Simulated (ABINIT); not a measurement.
# Quasiparticle gap of SnS2 (Berndtite-2T) in ABINIT, part 3 of 3

Aim: the G0W0 gap of SnS2 (Berndtite-2T) on PBEsol, step by step.

ABINIT 10.8.3; PBEsol and many-body steps on it, plane waves. Known limits of the many-body steps: not at the basis limit; no spin-orbit coupling; coarse k mesh.

So far. Step 3 (Bands along the symmetry lines): The gap is 1.322 eV, −0.044 eV from the run before at this level. Step 4 (Empty states on the mesh, 3×3×2 mesh, 157 bands): On this mesh the gap is 1.819 eV. The earlier step found 1.366 eV, so this mesh misses an edge.

The database entry behind the starting cell differs from later determinations by our own check (c about 0.5 % short), so it need not match the best structure at ambient conditions.

### 5. Screening, 3×3×2 mesh, 143 bands, screening to 166 eV

The RPA dielectric matrix is built and inverted for each q.

This step: RPA screening on PBEsol, plane waves, norm-conserving pseudopotentials.

run.abi

```
acell 3*1.0 Angstrom
rprim 
  3.639000000016 -0.000000000004 0.000000000000
  -1.819500000005 3.151466444388 0.000000000000
  0.000000000000 0.000000000000 5.868000000000
ntypat 2
znucl 50 16
natom 3
typat 1 2 2
xred 
  0.000000000000 0.000000000000 0.000000000000
  0.333333333333 0.666666666667 0.250000000000
  0.666666666667 0.333333333333 0.750000000000
pp_dirpath "pseudos"
pseudos "Sn.upf, S.upf"
ecut 38
ngkpt 3 3 2
nshiftk 1
shiftk 0 0 0
kptopt 1
chksymbreak 0
istwfk *1
occopt 1
irdwfk 1
optdriver 3
nband 143
ecuteps 6.1
inclvkb 2
awtr 1
symchi 1
indata_prefix "in"
outdata_prefix "out"
tmpdata_prefix "tmp"
```

Run with:

```sh
$ OMP_NUM_THREADS=1 mpirun -n 4 abinit run.abi > log
```

Numbers of over 12 decimals in the logs are rounded to 6 here.

The log of the run:

```text
.Version 10.8.3 of ABINIT. v10.8.2 released Aug 2026.

 Symmetries : space group P-3 m 1 (#164); Bravais hP (primitive hexag.)
[... echo of the input left out ...]
== DATASET  1 ==================================================================
-   mpi_nproc: 4, omp_nthreads: 1 (-1 if OMP is not activated)

--- !DatasetInfo
iteration_state: {dtset: 1, }
dimensions: {natom: 3, nkpt: 6, mband: 143, nsppol: 1, nspinor: 1, nspden: 1, mpw: 5155, }
cutoff_energies: {ecut:  38.0, pawecutdg:  -1.0, }
electrons: {nelect:   3.40000000E+01, charge:   0.00000000E+00, occopt:   1.00000000E+00, tsmear:   1.00000000E-02, }

 SCREENING: Calculation of the susceptibility and dielectric matrices

 Based on a program developped by R.W. Godby, V. Olevano, G. Onida, and L. Reining.
 Incorporated in ABINIT by V. Olevano, G.-M. Rignanese, and M. Torrent.
.Using double precision arithmetic ; gwpc =  8

[... cell and pseudopotentials left out ...]
--------------------------------------------------------------------------------

 ==== K-mesh for the wavefunctions ====
 Number of points in the irreducible wedge :     6
[... list of points left out ...]
 Together with 12 symmetry operations and time-reversal symmetry
 yields    18 points in the full Brillouin Zone.

 ==== Q-mesh for the screening function ====
 Number of points in the irreducible wedge :     6
[... list of points left out ...]
 Together with 12 symmetry operations and time-reversal symmetry
 yields    18 points in the full Brillouin Zone.

 setmesh: FFT mesh size selected  =    24x   24x   45
          total number of points  =        25920

 vcoul_init : cutoff-mode = AUXILIARY_FUNCTION
 q-points for optical limit:   1
     1)      0.000010    0.000020    0.000030

- screening: taking advantage of time-reversal symmetry
- Maximum band index for partially occupied states nbvw = 17
- Remaining bands to be divided among processors   nbcw = 126
- Number of bands treated by each node ~31

 Number of electrons calculated from density =   34.0000; Expected =   34.0000
 average of density, n =  0.074868
 r_s =    1.4719
 omega_plasma =   26.3939 [eV]

 calculating chi0 at frequencies [eV] :
  1    0.000000E+00    0.000000E+00
  2    0.000000E+00    2.639395E+01

--------------------------------------------------------------------------------
  q-point number  1        q = ( 0.000000, 0.000000, 0.000000) [r.l.u.]
--------------------------------------------------------------------------------
[... chi0 elements left out ...]
 For q-point:  0.000010 0.000020 0.000030
  dielectric constant =  11.8836
  dielectric constant without local fields =  13.7742

  Average fulfillment of the sum rule on Im[epsilon] for q-point    1 :     67.80  [%]
[... wings left out ...]
  q-point number  2        q = ( 0.333333, 0.000000, 0.000000) [r.l.u.]
--------------------------------------------------------------------------------
[... chi0 elements left out ...]
  Average fulfillment of the sum rule on Im[epsilon] for q-point    2 :     72.26  [%]

 [... 4 further q-points ...]
```

Run time: 31 s. Hardware: 4 MPI ranks of Arm Neoverse V1, shared host; peak memory 0.89 GiB; 2.1 min of CPU time.

Numbers from this step:

```
ε∞ with local fields, on this mesh, along the program's q direction : 11.88
the same without local fields                                       : 13.77
plasma frequency                                                    : 26.39 eV
plane waves in the screening matrix                                 : 313
```

Local fields lower ε∞ by 14 %. On a Γ-centred mesh this coarse the value itself is usually too large, while a short band sum pulls it down.

### 6. Self-energy, 3×3×2 mesh, 143 bands, screening to 166 eV

The self-energy is evaluated for the states that the input lists, and the levels follow from it, in one-shot runs by the linearised quasiparticle equation.

This step: G0W0 on PBEsol, plane waves, norm-conserving pseudopotentials.

Changes to run.abi since step 5:

```diff
@@ -24,8 +24,19 @@
 irdwfk 1
-optdriver 3
+optdriver 4
 nband 143
+gwcalctyp 0
+ecutsigx 38
+symsigma 1
+nkptgw 3
+kptgw 
+  0.0000000000 0.0000000000 0.0000000000
+  0.3333333333 0.0000000000 0.5000000000
+  0.0000000000 0.0000000000 0.5000000000
+bdgw 
+  15 19
+  16 19
+  16 19
 ecuteps 6.1
-inclvkb 2
-awtr 1
-symchi 1
+irdscr 1
+ppmodel 1
 indata_prefix "in"
```

The log of the run:

```text
.Version 10.8.3 of ABINIT. v10.8.2 released Aug 2026.

 Symmetries : space group P-3 m 1 (#164); Bravais hP (primitive hexag.)
[... echo of the input left out ...]
== DATASET  1 ==================================================================
-   mpi_nproc: 4, omp_nthreads: 1 (-1 if OMP is not activated)

--- !DatasetInfo
iteration_state: {dtset: 1, }
dimensions: {natom: 3, nkpt: 6, mband: 143, nsppol: 1, nspinor: 1, nspden: 1, mpw: 5155, }
cutoff_energies: {ecut:  38.0, pawecutdg:  -1.0, }
electrons: {nelect:   3.40000000E+01, charge:   0.00000000E+00, occopt:   1.00000000E+00, tsmear:   1.00000000E-02, }

 SIGMA: Calculation of the GW corrections

 Based on a program developped by R.W. Godby, V. Olevano, G. Onida, and L. Reining.
 Incorporated in ABINIT by V. Olevano, G.-M. Rignanese, and M. Torrent.
.Using double precision arithmetic ; gwpc =  8

[... cell and pseudopotentials left out ...]
--------------------------------------------------------------------------------

 ==== K-mesh for the wavefunctions ====
 Number of points in the irreducible wedge :     6
[... list of points left out ...]
 Together with 12 symmetry operations and time-reversal symmetry
 yields    18 points in the full Brillouin Zone.

 ==== Q-mesh for screening function ====
 Number of points in the irreducible wedge :     6
[... list of points left out ...]
 Together with 12 symmetry operations and time-reversal symmetry
 yields    18 points in the full Brillouin Zone.

 vcoul_init : cutoff-mode = AUXILIARY_FUNCTION
 q-points for optical limit:   1
     1)      0.000010    0.000020    0.000030
 setmesh: FFT mesh size selected  =    36x   36x   64
          total number of points  =        82944

 Number of electrons calculated from density =   34.0000; Expected =   34.0000
 average of density, n =  0.074868
 r_s =    1.4719
 omega_plasma =   26.3939 [eV]

 === KS Band Gaps ===
  >>>> For spin  1
   Minimum direct gap =   1.8593 [eV], located at k-point      :   0.0000  0.0000  0.0000
   Fundamental gap    =   1.8187 [eV], Top of valence bands at :   0.0000  0.0000  0.0000
                                       Bottom of conduction at :   0.3333  0.0000  0.5000
 SIGMA fundamental parameters:
 PLASMON POLE MODEL  1
 number of plane-waves for SigmaX                 5155
 number of plane-waves for SigmaC and W            313
 number of plane-waves for wavefunctions          5155
 number of bands                                   143
 number of independent spin polarizations            1
 number of spinorial components                      1
 number of k-points in IBZ                           6
 number of q-points in IBZ                           6
 number of symmetry operations                      12
 number of k-points in BZ                           18
 number of q-points in BZ                           18
 number of frequencies for dSigma/dE                 9
 frequency step for dSigma/dE [eV]                0.25
 number of omega for Sigma on real axis              0
 max omega for Sigma on real axis  [eV]           0.00
 zcut for avoiding poles [eV]                     0.10

 EPSILON^-1 parameters (SCR file):
 dimension of the eps^-1 matrix on file            313
 dimension of the eps^-1 matrix used               313
 number of plane-waves for wavefunctions          5155
 number of bands                                   143
 number of q-points in IBZ                           6
 number of frequencies                               2
 number of real frequencies                          1
 number of imag frequencies                          1

 matrix elements of self-energy operator (all in [eV])

 Perturbative Calculation

--- !SelfEnergy_ee
iteration_state: {dtset: 1, }
kpoint     : [   0.000,    0.000,    0.000, ]
spin       : 1
KS_gap     :    1.859
QP_gap     :    2.878
Delta_QP_KS:    1.019
data: !SigmaeeData |
     Band     E0 <VxcDFT>   SigX SigC(E0)      Z dSigC/dE  Sig(E)    E-E0       E
       15   4.435 -13.574 -16.290   2.071   0.769  -0.301 -14.070  -0.496   3.939
       16   4.435 -13.574 -16.290   2.071   0.769  -0.301 -14.070  -0.496   3.939
       17   4.824 -13.400 -16.051   1.962   0.771  -0.296 -13.932  -0.531   4.293
       18   6.683 -13.131  -8.840  -3.678   0.797  -0.255 -12.643   0.488   7.171
       19   8.331 -11.117  -6.266  -4.239   0.807  -0.239 -10.623   0.493   8.825

--- !SelfEnergy_ee
iteration_state: {dtset: 1, }
kpoint     : [   0.333,    0.000,    0.500, ]
spin       : 1
KS_gap     :    2.369
QP_gap     :    3.350
Delta_QP_KS:    0.981
data: !SigmaeeData |
     Band     E0 <VxcDFT>   SigX SigC(E0)      Z dSigC/dE  Sig(E)    E-E0       E
       16   3.724 -12.645 -15.550   2.187   0.773  -0.294 -13.200  -0.555   3.169
       17   4.274 -13.273 -16.028   2.080   0.770  -0.299 -13.792  -0.519   3.755
       18   6.643 -12.888  -8.910  -3.397   0.795  -0.259 -12.426   0.461   7.104
       19   9.670 -11.087  -6.245  -4.299   0.803  -0.246 -10.651   0.436  10.106

--- !SelfEnergy_ee
iteration_state: {dtset: 1, }
kpoint     : [   0.000,    0.000,    0.500, ]
spin       : 1
KS_gap     :    3.301
QP_gap     :    4.341
Delta_QP_KS:    1.039
data: !SigmaeeData |
     Band     E0 <VxcDFT>   SigX SigC(E0)      Z dSigC/dE  Sig(E)    E-E0       E
       16   4.577 -13.691 -16.363   2.033   0.768  -0.302 -14.181  -0.491   4.086
       17   4.577 -13.691 -16.363   2.033   0.768  -0.302 -14.181  -0.491   4.086
       18   7.878 -13.891  -9.378  -3.817   0.788  -0.269 -13.343   0.549   8.427
       19   8.413 -11.329  -6.435  -4.266   0.807  -0.239 -10.822   0.507   8.920

== END DATASET(S) ==============================================================
================================================================================

 -outvars: echo values of variables after computation  --------
           etotal      0.0000000000E+00
            nband         143
             nkpt           6
          spgroup         164
 [... the other variables as echoed above ...]

 Calculation completed.
```

It took 21 s on 4 MPI ranks; peak memory 0.86 GiB.

Numbers from this step:

```
G0W0 gap on the points computed              : 2.811 eV
starting gap on the mesh                     : 1.819 eV
k of the valence top                         : 0, 0, 0
k of the conduction bottom                   : 0.3333, 0, 0.5
Z at the valence top                         : 0.771
Z at the conduction bottom                   : 0.795
least direct G0W0 gap on the computed points : 2.878 eV
```

The gap on the mesh goes from 1.82 eV to 2.81 eV, a correction of +0.99 eV. The start differs from the 1.37 eV found before because the two sample other k points.

Limits: finite bands, cutoff and mesh; no spin-orbit coupling; coarse k mesh. v1 is the top filled band, c1 the lowest empty one. The levels before and after the correction (eV, zero at the valence-band top of each column):

|  | conduction bottom | valence top |
| --- | --- | --- |
| Kohn-Sham | 1.82 | 0.00 |
| G0W0 | 2.81 | 0.00 |

|  | level | energy (eV) |
| --- | --- | --- |
| Kohn-Sham | Γ v3-v2 | -0.389 |
| Kohn-Sham | Γ v1 | 0.000 |
| Kohn-Sham | Γ c1 | 1.859 |
| Kohn-Sham | Γ c2 | 3.508 |
| Kohn-Sham | (0.333 0 0.5) v2 | -1.100 |
| Kohn-Sham | (0.333 0 0.5) v1 | -0.550 |
| Kohn-Sham | (0.333 0 0.5) c1 | 1.819 |
| Kohn-Sham | (0.333 0 0.5) c2 | 4.846 |
| G0W0 | Γ v3-v2 | -0.354 |
| G0W0 | Γ v1 | 0.000 |
| G0W0 | Γ c1 | 2.878 |
| G0W0 | Γ c2 | 4.532 |
| G0W0 | (0.333 0 0.5) v2 | -1.124 |
| G0W0 | (0.333 0 0.5) v1 | -0.538 |
| G0W0 | (0.333 0 0.5) c1 | 2.811 |
| G0W0 | (0.333 0 0.5) c2 | 5.813 |

### 7. Where the time went

Times are wall times on 4 MPI ranks of Arm Neoverse V1, shared host, good to a factor of about two.

| step | time | share | memory (GiB) |
| --- | --- | --- | --- |
| ground state | 28 s | 17 % | 0.39 |
| bands along the symmetry lines | 37 s | 22 % | 0.42 |
| empty states on the mesh | 54 s | 32 % | 0.36 |
| screening | 31 s | 18 % | 0.89 |
| self-energy | 21 s | 12 % | 0.86 |

### 8. What came out

| Property | Result |
| --- | --- |
| PBEsol gap | 1.32 eV, indirect |
| G0W0 gap on the mesh | 2.81 eV |
| G0W0 gap over the zone (rigid shift) | 2.31 eV |
| GW settings | 3×3×2 mesh, 143 bands, screening to 166 eV, Godby-Needs plasmon pole |
| known limits | not at the basis limit; no spin-orbit coupling; coarse k mesh |

What this shows: G0W0 moves the gap on the mesh from 1.82 eV to 2.81 eV (+0.99 eV), with Z of 0.77 and 0.80 at the edges. The mesh misses the band edges by 0.50 eV in all; a rigid shift gives 2.31 eV for the zone. Local fields lower the RPA ε∞ on this mesh from 13.77 to 11.88; a Γ-centred mesh this coarse tends to raise both, most where the direct gap is narrow, while a short band sum lowers them. Only 3 of the mesh's irreducible points were corrected, so a valley elsewhere could overtake. Bands and cutoff are finite, so the gap is not at the basis limit. The miss can reach some tenths of an eV and take either sign; the mesh is an error of its own. In the G0W0 run levels were corrected at 3 k points alone, so a gap called «on the mesh» is the least over those, and an edge elsewhere would be missed. A denser mesh or path gives a starting gap of 1.32 eV: the GW mesh misses a band edge, so its gaps are not the fundamental one. The 3×3×2 mesh is coarse for this cell, which bears on the long-range parts of exchange and screening. The many-body steps are scalar-relativistic: spin-orbit coupling is not in them.

[Paths, hosts, dates, memory and timing lines, banners, echoed tables and standing remarks are left out of the program output.]

[Logs are printed without paths, hosts, clocks, repeated set-up lines and the standing remarks that a program may print on its own settings, such as how far it seeks lower states.]

[Runs of the session that timed out or met a known fault of the program may be left out.]

[Hosts, paths, dates, database ids (printed as entryN), source tags and the programs' standing remarks are cut or masked in the printed files.]

[G0W0 gaps are taken among the corrected bands and points alone; a level outside them can change the order at an edge.]

[Where the unnamed code stands beside ABINIT at settings called matched, ABINIT's density can come from a denser mesh and the files from another edition; pairs whose starting gaps differed by over 0.03 eV were left out, so agreement reads better than it is.]
